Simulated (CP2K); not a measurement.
## Core excitations of carbon tetrachloride

Wanted: line positions and strengths at the Cl L₂,₃ edge of carbon tetrachloride. Measured (X-ray absorption with high-harmonic source, quoted in Jahn-Teller Distortion and Dissociation of CCl$_4^+$ by Transient X-ray Spectroscopy Simultaneously at the Carbon K- and Chlorine L-Edge, arxiv:2204.13800, 2022): 2p3/2 → 7a1* at 200.4 eV, 2p1/2 → 7a1* at 202 eV, 2p3/2 → 8t2* at 203.2 eV and 2p1/2 → 8t2* at 204.8 eV.

Program: CP2K 2026.2. Level of theory: linear-response TDDFT with core-valence separation, all-electron GAPW. Results are calculated unless marked as measured.

## 1. The starting structure

Bond lengths: Cl1–C2 1.782 Å, C2–Cl3 1.782 Å, C2–Cl4 1.782 Å, C2–Cl5 1.782 Å. Angles: Cl1–C2–Cl3 109.5°, Cl1–C2–Cl4 109.5°, Cl1–C2–Cl5 109.5°, Cl3–C2–Cl4 109.5°, Cl3–C2–Cl5 109.5°, Cl4–C2–Cl5 109.5°.

## 2. Geometry

The start structure is a rough guess, built from the bonding pattern.

Input file run.inp:

```
&GLOBAL
  PROJECT mol
  RUN_TYPE GEO_OPT
  PRINT_LEVEL LOW
&END GLOBAL
&MOTION
  &GEO_OPT
    OPTIMIZER BFGS
    MAX_ITER 60
    MAX_FORCE 6.0E-4
    MAX_DR 6.0E-3
    RMS_DR 3.0E-3
  &END GEO_OPT
&END MOTION
&FORCE_EVAL
  &DFT
    BASIS_SET_FILE_NAME BASIS_MOLOPT_UZH
    POTENTIAL_FILE_NAME POTENTIAL_UZH
    CHARGE 0
    &MGRID
      CUTOFF 320
      REL_CUTOFF 40
    &END MGRID
    &SCF
      EPS_SCF 1.0E-6
      MAX_SCF 60
    &END SCF
    &XC
      &XC_FUNCTIONAL PBE
      &END XC_FUNCTIONAL
    &END XC
  &END DFT
  &SUBSYS
    &CELL
      ABC 10 10 10
      PERIODIC XYZ
    &END CELL
    &TOPOLOGY
      &CENTER_COORDINATES
      &END CENTER_COORDINATES
    &END TOPOLOGY
    &COORD
      Cl    1.357600   -1.150300   -0.091600
      C    -0.000000    0.000000    0.000000
      Cl    0.631800    1.666000   -0.005500
      Cl   -1.071900   -0.233300   -1.404000
      Cl   -0.917400   -0.282300    1.501100
    &END COORD
    &KIND Cl
      BASIS_SET TZV2P-MOLOPT-PBE-GTH-q7
      POTENTIAL GTH-PBE-q7
    &END KIND
    &KIND C
      BASIS_SET TZV2P-MOLOPT-PBE-GTH-q4
      POTENTIAL GTH-PBE-q4
    &END KIND
  &END SUBSYS
&END FORCE_EVAL
```

Started as:

```
$ OMP_NUM_THREADS=2 cp2k.psmp -i run.inp -o run.out
```

Numbers of over 12 decimals in the logs are rounded to 6 here.

Output:

```text
 [... set-up lines ...]
 [... banner ...]
 TOTAL NUMBERS AND MAXIMUM NUMBERS
  Total number of            - Atomic kinds:                                   2
                             - Atoms:                                          5
                             - Shell sets:                                     5
                             - Shells:                                        45
                             - Primitive Cartesian functions:                 21
[...]
Total charge density on r-space grids:       -0.0000000027
  Total charge density g-space grids:          -0.0000000027
  Overlap energy of the core charge distribution:               7.91125e-09
  Self energy of the core charge distribution:               -148.138422
  Core Hamiltonian energy:                                     34.837227
  Hartree energy:                                              61.004195
  Exchange-correlation energy:                                -13.290733
  Total energy:                                               -65.587734
 ENERGY| Total FORCE_EVAL ( QS ) energy [hartree]            -65.587734
```

The job ended after 12 s (2 threads of Arm Neoverse V2, shared host; peak memory 0.58 GiB).

The optimisation converged. Bond lengths (Å): Cl1–C2 1.783, C2–Cl3 1.783, C2–Cl4 1.783, C2–Cl5 1.783.

## 3. Cl L₂,₃ edge, PBEh(45%), aug-pc-1

One atom of each bonding pattern is excited: Cl1 (bonded to C), counted 4 times.

Input file run.inp:

```
&GLOBAL
  PROJECT mol
  RUN_TYPE ENERGY
  PRINT_LEVEL LOW
&END GLOBAL
&FORCE_EVAL
  &DFT
    BASIS_SET_FILE_NAME EMSL_BASIS_SETS
    POTENTIAL_FILE_NAME POTENTIAL
    AUTO_BASIS RI_XAS MEDIUM
    CHARGE 0
    &MGRID
      CUTOFF 300
      REL_CUTOFF 50
      NGRIDS 5
    &END MGRID
    &QS
      METHOD GAPW
    &END QS
    &POISSON
      PERIODIC NONE
      PSOLVER WAVELET
    &END POISSON
    &SCF
      SCF_GUESS ATOMIC
      EPS_SCF 1.0E-07
      MAX_SCF 60
    &END SCF
    &RELATIVISTIC
      METHOD ZORA
      ZORA_TYPE MP
      TRANSFORMATION ATOM
    &END RELATIVISTIC
    &XC
      &XC_FUNCTIONAL
        &HYB_GGA_XC_PBEH
          _BETA 0.45
        &END HYB_GGA_XC_PBEH
      &END XC_FUNCTIONAL
      &HF
        FRACTION 0.45
        &MEMORY
          MAX_MEMORY 3600
        &END MEMORY
      &END HF
    &END XC
    &XAS_TDP
      &DONOR_STATES
        DEFINE_EXCITED BY_INDEX
        ATOM_LIST 1
        STATE_TYPES 2p
        N_SEARCH 21
        LOCALIZE
      &END DONOR_STATES
      TAMM_DANCOFF T
      N_EXCITED 16
      EXCITATIONS RCS_SINGLET
      EXCITATIONS RCS_TRIPLET
      SOC
      GRID Cl 150 200
      &KERNEL
        RI_REGION 3
        &XC_FUNCTIONAL
          &HYB_GGA_XC_PBEH
            _BETA 0.45
          &END HYB_GGA_XC_PBEH
        &END XC_FUNCTIONAL
        &EXACT_EXCHANGE
          FRACTION 0.45
        &END EXACT_EXCHANGE
      &END KERNEL
    &END XAS_TDP
    &LOCALIZE
    &END LOCALIZE
  &END DFT
  &SUBSYS
    &CELL
      ABC 11 11 11
      PERIODIC NONE
    &END CELL
    &TOPOLOGY
      &CENTER_COORDINATES
      &END CENTER_COORDINATES
    &END TOPOLOGY
    &COORD
      Cl    1.358632   -1.150867   -0.091636
      C    -0.000021   -0.000266   -0.000050
      Cl    0.631978    1.666725   -0.005483
      Cl   -1.072667   -0.233270   -1.404786
      Cl   -0.917923   -0.282322    1.501955
    &END COORD
    &KIND Cl
      BASIS_SET aug-pc-1
      POTENTIAL ALL
    &END KIND
    &KIND C
      BASIS_SET aug-pc-1
      POTENTIAL ALL
    &END KIND
  &END SUBSYS
&END FORCE_EVAL
```

Output:

```text
[banner, memory and clock lines left out]
 [... set-up lines ...]
 [... banner ...]
 TOTAL NUMBERS AND MAXIMUM NUMBERS
  Total number of            - Atomic kinds:                                   2
                             - Atoms:                                          5
                             - Shell sets:                                    40
                             - Shells:                                        53
                             - Primitive Cartesian functions:                107
                             - Cartesian basis functions:                    141
                             - Spherical basis functions:                    131
  Maximum angular momentum of the orbital basis functions:                     2
 SCF PARAMETERS         Density guess:                                    ATOMIC
                        max_scf:                                              60
                        max_scf_history:                                       0
                        max_diis:                                              4
                        eps_scf:                                        1.00E-07
                        eps_scf_history:                                0.00E+00
                        eps_diis:                                       1.00E-01
                        eps_eigval:                                     1.00E-05
                        level_shift [a.u.]:                             0.000000
                        Mixing method:                           DIRECT_P_MIXING
                        No outer SCF
 Extrapolation method: initial_guess
 Number of electrons:                                                         74
 Number of occupied orbitals:                                                 37
 Number of molecular orbitals:                                                37
 Number of orbital functions:                                                131
 Number of independent orbital functions:                                    131
 SCF WAVEFUNCTION OPTIMIZATION
  Step     Update method      Time    Convergence         Total energy    Change
     1 P_Mix/Diag. 0.40E+00    7.4     0.28602374     -1887.2936020015 -1.89E+03
     2 P_Mix/Diag. 0.40E+00    1.3     0.20623203     -1886.8710725020  4.23E-01
     3 P_Mix/Diag. 0.40E+00    1.1     0.12417477     -1886.6706738856  2.00E-01
     4 P_Mix/Diag. 0.40E+00    1.1     0.07558911     -1886.5700040444  1.01E-01
     5 DIIS/Diag.  0.37E-02    1.1     0.06987521     -1886.5168906204  5.31E-02
     6 DIIS/Diag.  0.26E-02    1.1     0.01121066     -1886.4481293412  6.88E-02
     7 DIIS/Diag.  0.85E-02    1.1     0.01292623     -1886.4478700649  2.59E-04
     8 DIIS/Diag.  0.94E-03    1.1     0.00142772     -1886.4481551748 -2.85E-04
     9 DIIS/Diag.  0.35E-04    1.1     0.00012855     -1886.4481588287 -3.65E-06
    10 DIIS/Diag.  0.17E-04    1.1     0.00002022     -1886.4481588397 -1.09E-08
    11 DIIS/Diag.  0.14E-04    1.1     0.00000534     -1886.4481588399 -2.62E-10
    12 DIIS/Diag.  0.83E-06    1.1     0.00000106     -1886.4481588402 -2.31E-10
    13 DIIS/Diag.  0.30E-06    1.1     0.00000023     -1886.4481588402 -3.41E-12
    14 DIIS/Diag.  0.13E-06    1.1     0.00000012     -1886.4481588402  2.27E-13
    15 DIIS/Diag.  0.29E-07    1.1     0.00000003     -1886.4481588402  9.09E-13
  *** SCF run converged in    15 steps ***
  Electronic density on regular grids:        -42.9161627458       31.0838372542
  Core density on regular grids:               74.0000000000        0.0000000000
  Hard and soft densities (Lebedev):         -123.1079109912      -92.0240757249
  Total Rho_soft + Rho1_hard - Rho1_soft      -73.9999980120
  Total charge density (r-space):               0.0000019880
  Total Rho_soft + Rho0_soft (g-space):        -0.0000002541
  Overlap energy of the core charge distribution:               4.71495e-08
  Self energy of the core charge distribution:               -824.482452
  Core Hamiltonian energy:                                  -1078.416620
  Hartree energy:                                             143.772945
  Exchange-correlation energy:                                -13.879426
  Hartree-Fock Exchange energy:                               -51.916679
  GAPW| Exc from hard and soft atomic rho1:                   -52.154021
  GAPW| local Eh = 1 center integrals:                         -9.371906
  Total energy:                                             -1886.448159
  !===========================================================================!
  !                              XAS TDP                                      !
  !    Starting TDDFPT driven X-rays absorption spectroscopy calculations     !
  !===========================================================================!
  # Create and initialize the XAS_TDP environment
 LOCALIZE| The spread relative to a set of orbitals is computed
 LOCALIZE| Orbitals to be localized: Those with index between          1 and       21
 LOCALIZE| Spread defined by the Berry phase operator
 LOCALIZE| Optimal unitary transformation generated by Jacobi algorithm
  XAS_TDP| Reference calculation: Restricted Closed-Shell Kohn-Sham
  XAS_TDP| Tamm-Dancoff Approximation (TDA): On
  XAS_TDP| Transition Dipole Representation: VELOCITY
  XAS_TDP| EPS_PGF_XAS: 1.0E-05 (= EPS_PGF_ORB)
  XAS_TDP| EPS_FILTER: 1.0E-10
  XAS_TDP| Radial Grid(s) Info: Kind,  na,  nr
                                  Cl, 150, 200
  XAS_TDP| RI Region's Radius:  3.00 Ang
  XAS_TDP| XC Kernel Functional(s) used for the kernel:
 [... set-up lines ...]
  XAS_TDP| Exact Exchange Kernel: Yes
  EXACT_EXCHANGE| Scale: 0.450
  EXACT_EXCHANGE| Potential : Coulomb
  EXACT_EXCHANGE| EPS_SCREENING: 1.0E-08
  XAS_TDP| Overlap matrix occupation:  1.00
  # Localizing core orbitals for better identification
    Spread Functional     sum_in -w_i ln(|z_in|^2)    sum_in w_i(1-|z_in|^2)
                          sum_in w_i(1-|z_in|^2)/n
    Initial Spread (Berry) :               116.9807335530       98.4813958002
                                             4.6895902762
    Localization by iterative Jacobi rotation
    Localization  for spin   1 converged in   5152 iterations
    Spread Functional     sum_in -w_i ln(|z_in|^2)    sum_in w_i(1-|z_in|^2)
                          sum_in w_i(1-|z_in|^2)/n
    Total Spread (Berry) :                   2.8304236551        2.8233630059
                                             0.1344458574
  # Diagonalize localized MOs wrt the KS matrix in the subspace of each excited
    atom for better donor state identification.
  # Assign the relevant subset of the   21  lowest energy MOs to excited atoms
                    Associated    Associated        Distance to   MO spread (Ang^2)
  Spin  MO index    atom index     atom kind    MO center (Ang)   -w_i ln(|z_ij|^2)
     1         1             1            Cl          1.878E-06           3.130E-03
     1         8             1            Cl          1.474E-03           6.535E-02
     1        10             1            Cl          1.383E-03           5.755E-02
     1        14             1            Cl          2.026E-05           5.744E-02
     1        15             1            Cl          2.048E-05           5.746E-02
  # Integrating the xc kernel on the atomic grids ...
      Excited atom, natoms in RI_REGION:
                 1                    5
  # Computing the RI 3-center Coulomb integrals ...
  # Computing the RI 3-center Exchange integrals for batch    1(/   1) of 1 atoms of kind: Cl
  # Start of calculations for donor state of type 2p for atom   1 of kind Cl
    The following localized MO(s) have been associated with the donor state(s)
    based on the overlap with the components of a minimal STO basis:
                                             Spin   MO index     overlap(sum)
                                                1         10          1.46074
                                                1         14          1.45421
                                                1         15          1.07290
    The next best overlap for spin 1 is 0.00827 for MO with index    8
    Mulliken population analysis retricted to the associated MO(s) yields:
                                                  Spin  MO index     charge
                                                     1        10      1.000
                                                     1        14      1.000
                                                     1        15      1.000
    Calculations done:
    First singlet XAS excitation energy (eV):                198.669086
    First triplet XAS excitation energy (eV):                198.440196
    First SOC XAS excitation energy (eV):                    197.914343
  !===========================================================================!
  !     End of TDDFPT driven X-rays absorption spectroscopy calculations      !
  !===========================================================================!
 ENERGY| Total FORCE_EVAL ( QS ) energy [hartree]          -1886.448159
```

The job ended after 35 s (2 threads; peak memory 1.3 GiB).

131 basis functions. The leading line of an atom is its first one with 35 % of the strongest within 2.5 eV of its lowest line over the strength cut. The first lines with a strength over 0.0003, states within 0.01 eV together:

```
                      atom  energy (eV)  states  strength, one atom
Cl1 (bonded to C), 4 alike       198.06       2              0.0051
                                 199.58       2              0.0033
                                 201.47       2              0.0008
                                 201.61       3              0.0004
                                 201.64       1              0.0004
                                 201.74       1              0.0004
                                 201.85       6              0.0005
```

Broadened with Gaussians of full width 0.5 eV, alike atoms added (oscillator strength per eV; rows of zeros left out):

| E (eV) | sum |
| --- | --- |
| 197.50 | 0.001 |
| 197.75 | 0.013 |
| 198.00 | 0.037 |
| 198.25 | 0.026 |
| 198.50 | 0.005 |
| 199.00 | 0.001 |
| 199.25 | 0.008 |
| 199.50 | 0.023 |
| 199.75 | 0.018 |
| 200.00 | 0.004 |
| 201.00 | 0.001 |
| 201.25 | 0.005 |
| 201.50 | 0.016 |
| 201.75 | 0.021 |
| 202.00 | 0.012 |
| 202.25 | 0.006 |
| 202.50 | 0.015 |
| 202.75 | 0.023 |
| 203.00 | 0.015 |
| 203.25 | 0.013 |
| 203.50 | 0.009 |
| 203.75 | 0.004 |
| 204.00 | 0.009 |
| 204.25 | 0.015 |
| 204.50 | 0.009 |
| 204.75 | 0.010 |
| 205.00 | 0.019 |
| 205.25 | 0.014 |
| 205.50 | 0.006 |
| 205.75 | 0.012 |
| 206.00 | 0.032 |
| 206.25 | 0.031 |
| 206.50 | 0.016 |
| 206.75 | 0.010 |
| 207.00 | 0.005 |
| 207.25 | 0.006 |
| 207.50 | 0.020 |

## 4. GW2X correction, Cl L₂,₃ edge

Changed: GW2X switched on. The orbitals of the earlier run with this functional and basis are copied in, so most of the SCF is skipped.

Edit run.inp of step 3 so:

```diff
@@ -24,3 +24,3 @@
     &SCF
-      SCF_GUESS ATOMIC
+      SCF_GUESS RESTART
       EPS_SCF 1.0E-07
@@ -71,2 +71,4 @@
       &END KERNEL
+      &GW2X
+      &END GW2X
     &END XAS_TDP
```

Output:

```text
 [... SCF ...]
 Total energy:                                             -1886.448159
 [...]
  # Start of calculations for donor state of type 2p for atom   1 of kind Cl
    The following localized MO(s) have been associated with the donor state(s)
    based on the overlap with the components of a minimal STO basis:
                                             Spin   MO index     overlap(sum)
                                                1         10          1.46074
                                                1         14          1.45421
                                                1         15          1.07290
    The next best overlap for spin 1 is 0.00827 for MO with index    8
    Mulliken population analysis retricted to the associated MO(s) yields:
                                                  Spin  MO index     charge
                                                     1        10      1.000
                                                     1        14      1.000
                                                     1        15      1.000
    - GW2X correction for donor MO with spin  1 and MO index   10:
                             iteration                convergence (eV)
                                     1                       10.032825
                                     2                        1.088056
                                     3                        0.006118
      Final GW2X shift for this donor MO (eV):   3.432896
    - GW2X correction for donor MO with spin  1 and MO index   14:
                             iteration                convergence (eV)
                                     1                       10.084441
[...]
Final GW2X shift for this donor MO (eV):   3.542643
    - GW2X correction for donor MO with spin  1 and MO index   15:
                             iteration                convergence (eV)
[...]
2                        1.102688
                                     3                        0.006285
      Final GW2X shift for this donor MO (eV):   3.542703
    Calculations done:
    First singlet XAS excitation energy (eV):                202.211779
    First triplet XAS excitation energy (eV):                201.879039
    First SOC XAS excitation energy (eV):                    201.387098
    Ionization potentials for XPS (GW2X + SOC):              209.311534
                                                             207.910707
                                                             207.742729
  !===========================================================================!
  !     End of TDDFPT driven X-rays absorption spectroscopy calculations      !
  !===========================================================================!
 ENERGY| Total FORCE_EVAL ( QS ) energy [hartree]          -1883.868430
```

It took 23 s on 2 threads; peak memory 1.3 GiB; 36 s of CPU time.

The closing ENERGY line (-1883.868 Ha) differs from the SCF total energy (-1886.448 Ha); it is printed after the GW2X step and isn't used here.

The lowest line over the strength cut lies at 201.59 eV, against 198.06 eV (PBEh(45%), aug-pc-1).

Core ionisation energies at this level: Cl1 207.74/207.91/209.31 eV; the 2p½ level lies 1.48 eV above the 2p3/2 pair.

(Part 1 of 2 ends here.)

[Banner, clock and machine lines of the logs are left out without a mark of their own.]

[Logs are printed without paths, hosts, clocks, repeated set-up lines and the standing remarks that a program may print on its own settings, such as how far it seeks lower states.]

[Hosts, paths, dates, database ids (printed as entryN), source tags and the programs' standing remarks are cut or masked in the printed files.]
